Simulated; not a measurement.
# Cost against accuracy in the optics of CdH2O2 (model structure), part 2 of 2

Aim: to see which settings the spectrum of CdH2O2 (model structure) depends on, and what each costs. The structure is a model built here, which may or may not match a known phase.

DFT, PBE, plane-wave PAW, default files, scalar-relativistic, independent-particle optical response without local fields.

So far. Step 4 (Functional PBEsol): The static polarisability goes from 1.01 to 1.04 Å, the least direct gap goes from 2.29 to 2.27 eV and the onset stays at 3.05 eV, at about the same cost. Step 5 (Functional LDA): The static polarisability goes from 1.01 to 1.08 Å, the least direct gap goes from 2.29 to 2.20 eV and the onset goes from 3.05 to 2.98 eV, at about the same cost.

### 7. Sum at the mesh points, 12×12×1 (continued)

The absorbance of the free sheet has structure finer than the step of the table below, so its rows give means over 0.25 eV, whole bins alone (the curve runs from 0 to 12 eV). Peaks (eV: height): base run 3.700: 2.66, 7.800: 5.55, 10.450: 5.77, 11.700: 6.31; sum at the mesh points, 12×12×1 6.350: 3.39, 7.450: 4.28, 7.900: 6.39, 8.750: 5.35, 9.750: 4.91, 10.400: 5.95, 11.700: 6.54.

The runs together. Absorbance of the free sheet against photon energy; means over each step:

```
photon energy (eV)  base run (%)  sum at the mesh points, 12×12×1 (%)
              2.00        2.9e-4                               1.1e-5
              2.25        0.0184                               0.0105
              2.50         0.103                                0.151
              2.75         0.200                                0.109
              3.00         0.436                                0.498
              3.25          1.66                                 1.61
              3.50          2.43                                 2.58
              3.75          2.60                                 2.34
              4.00          2.34                                 2.53
              4.25          2.09                                 2.12
              4.50          1.89                                 1.76
              4.75          1.74                                 1.80
              5.00          1.64                                 1.64
              5.25          1.83                                 1.81
              5.50          2.39                                 2.53
              5.75          2.43                                 2.22
              6.00          2.59                                 2.58
              6.25          2.99                                 3.08
              6.50          2.64                                 2.87
              6.75          2.71                                 2.27
              7.00          3.36                                 3.49
              7.25          3.60                                 3.83
              7.50          4.14                                 3.96
              7.75          5.27                                 4.95
              8.00          4.65                                 5.41
              8.25          4.02                                 3.60
              8.50          4.28                                 3.68
              8.75          4.25                                 4.98
              9.00          3.99                                 4.24
              9.25          3.60                                 2.94
              9.50          3.55                                 3.39
              9.75          3.75                                 4.57
             10.00          3.72                                 3.13
             10.25          4.58                                 4.62
             10.50          5.47                                 5.45
             10.75          3.77                                 4.17
             11.00          3.32                                 2.81
             11.25          4.51                                 4.71
             11.50          5.59                                 5.41
             11.75          6.01                                 6.16
```

The static polarisability stays at 1.01 Å and the least direct gap stays at 2.29 eV, in 60 % of the base run's time.

### 8. Scissors of 0.5 eV

A scissors shift moves all empty bands up rigidly, as a cheap stand-in for the quasiparticle correction.

Input file input.yaml:

```yaml
crystal:
  lattice:
    - [3.5766422411, -3.0e-09, 0.0]
    - [-1.7883211179, 3.0974630425, 0.0]
    - [0.0, 0.0, 19.12]
  atoms:
    - { symbol: Cd, position: [0.3333333333, 0.6666666667, 0.5] }
    - { symbol: O, position: [0.0, 0.0, 0.5571676281] }
    - { symbol: O, position: [0.6666666667, 0.3333333333, 0.4428323719] }
    - { symbol: H, position: [0.0, 0.0, 0.60780676] }
    - { symbol: H, position: [0.6666666667, 0.3333333333, 0.39219324] }
kpoints:
  mp_grid: { grid: [9, 9, 1] }
scf:
  occupations: { method: fixed }
hamiltonian:
  xc: pbe
  pseudopotentials: { kind: paw }
output:
  optics:
    e_range: [0, 12]
    de: 0.05
    sigma: 0.15
    scissors: 0.5
    nscf_kmesh: { grid: [12, 12, 1] }
    bands: { spectra_wanted_up_to: 12 }
```

The run is started by

```console
> dft run input.yaml --threads 4 --pin off --max-ram 8192MiB --backend cpu --events-out ev --progress --plain --runs-dir out
```

It took 9.4 s on 4 threads of Intel Xeon Platinum 8488C (Sapphire Rapids), shared host; peak memory 1.1 GiB; 34 s of CPU time.

This step gave:

* static polarisability along x: 0.9457 Å
* onset (0.5 % absorbance, or the direct gap if higher): 3.528 eV
* strongest absorbance peak: 10.96 eV
* peak absorbance: 6.028 %
* least direct gap on the mesh: 2.794 eV
* bands summed: 45
* spectra valid up to: 16.86 eV
* electrons in the f-sum: 8.153

The absorbance of the free sheet has structure finer than the step of the table below, so its rows give means over 0.25 eV, whole bins alone (the curve runs from 0 to 12 eV). Peaks (eV: height): base run 3.700: 2.66, 7.800: 5.55, 10.450: 5.77, 11.700: 6.31; scissors of 0.5 eV 4.150: 3.01, 8.300: 5.88, 10.950: 6.03.

The runs together. The absorbance of the free sheet by photon energy; means over each step:

```
photon energy (eV)  base run (%)  scissors of 0.5 eV (%)
              2.00        2.9e-4                       0
              2.25        0.0184                       0
              2.50         0.103                  3.6e-4
              2.75         0.200                  0.0223
              3.00         0.436                   0.123
              3.25          1.66                   0.236
              3.50          2.43                   0.507
              3.75          2.60                    1.91
              4.00          2.34                    2.77
              4.25          2.09                    2.93
              4.50          1.89                    2.62
              4.75          1.74                    2.33
              5.00          1.64                    2.09
              5.25          1.83                    1.92
              5.50          2.39                    1.81
              5.75          2.43                    2.00
              6.00          2.59                    2.60
              6.25          2.99                    2.64
              6.50          2.64                    2.79
              6.75          2.71                    3.23
              7.00          3.36                    2.83
              7.25          3.60                    2.91
              7.50          4.14                    3.59
              7.75          5.27                    3.84
              8.00          4.65                    4.40
              8.25          4.02                    5.59
              8.50          4.28                    4.93
              8.75          4.25                    4.26
              9.00          3.99                    4.52
              9.25          3.60                    4.48
              9.50          3.55                    4.20
              9.75          3.75                    3.79
             10.00          3.72                    3.73
             10.25          4.58                    3.94
             10.50          5.47                    3.90
             10.75          3.77                    4.79
             11.00          3.32                    5.71
             11.25          4.51                    3.94
             11.50          5.59                    3.46
             11.75          6.01                    4.70
```

The static polarisability goes from 1.01 to 0.946 Å, the least direct gap goes from 2.29 to 2.79 eV and the onset goes from 3.05 to 3.53 eV, at about the same cost.

### 9. Runs side by side

Missteps, static runs and runs along another axis are left out of this table.

Times are for 4 threads of Intel Xeon Platinum 8488C (Sapphire Rapids), shared host. Results by setting:

```
no.                                                run  static polarisability along x (Å)  least direct gap on the mesh (eV)   time  memory (GiB)
  1                                           spectrum                              1.012                              2.294  9.3 s           1.1
  2                                  functional PBEsol                              1.040                              2.273   10 s           1.1
  3                                     functional LDA                              1.079                              2.197  9.9 s           1.1
  4  sum at the mesh points, 12×12×1 (k not converged)                              1.012                              2.294  5.6 s          0.60
  5                                 scissors of 0.5 eV                             0.9457                              2.794  9.4 s           1.1
```

### 10. Summary of results

```yaml
static_polarisability_along_x: 1.01 Å
onset_0p5_absorbance_or_the_direct_gap_if_higher: 3.05 eV
strongest_absorbance_peak: 11.7 eV
peak_absorbance: 6.33 %
```

**Reading.** The static polarisability, missteps apart, moves most in “functional LDA” (+7 %), “scissors of 0.5 eV” (-7 %) and “functional PBEsol” (+3 %). It changes by under 1 % in “sum at the mesh points, 12×12×1”. The absorbance passes 0.5 % only at 3.05 eV, 0.76 eV above the least direct gap: the lowest transitions are weak or forbidden for this polarisation, or few states take part. Across the runs of step 9 the static polarisability along x runs from 0.946 Å (scissors of 0.5 eV) to 1.08 Å (functional LDA), while the wall time spans a factor of 1.8. Excitons and phonon-assisted transitions are missing, and so are local fields; PBE gaps are as a rule too small, which pulls the onset down and the polarisability up. In the base run ε includes the program's bounded estimate of what the bands above those summed add. In the base run the cell is 19.1 Å high, and the in-plane polarisability is (ε − 1) times that height over 4π; a run in another cell uses its own height.

[Logs are printed without paths, hosts, clocks, repeated set-up lines and the standing remarks that a program may print on its own settings, such as how far it seeks lower states.]

[Hosts, paths, dates, database ids (printed as entryN), source tags and the programs' standing remarks are cut or masked in the printed files.]
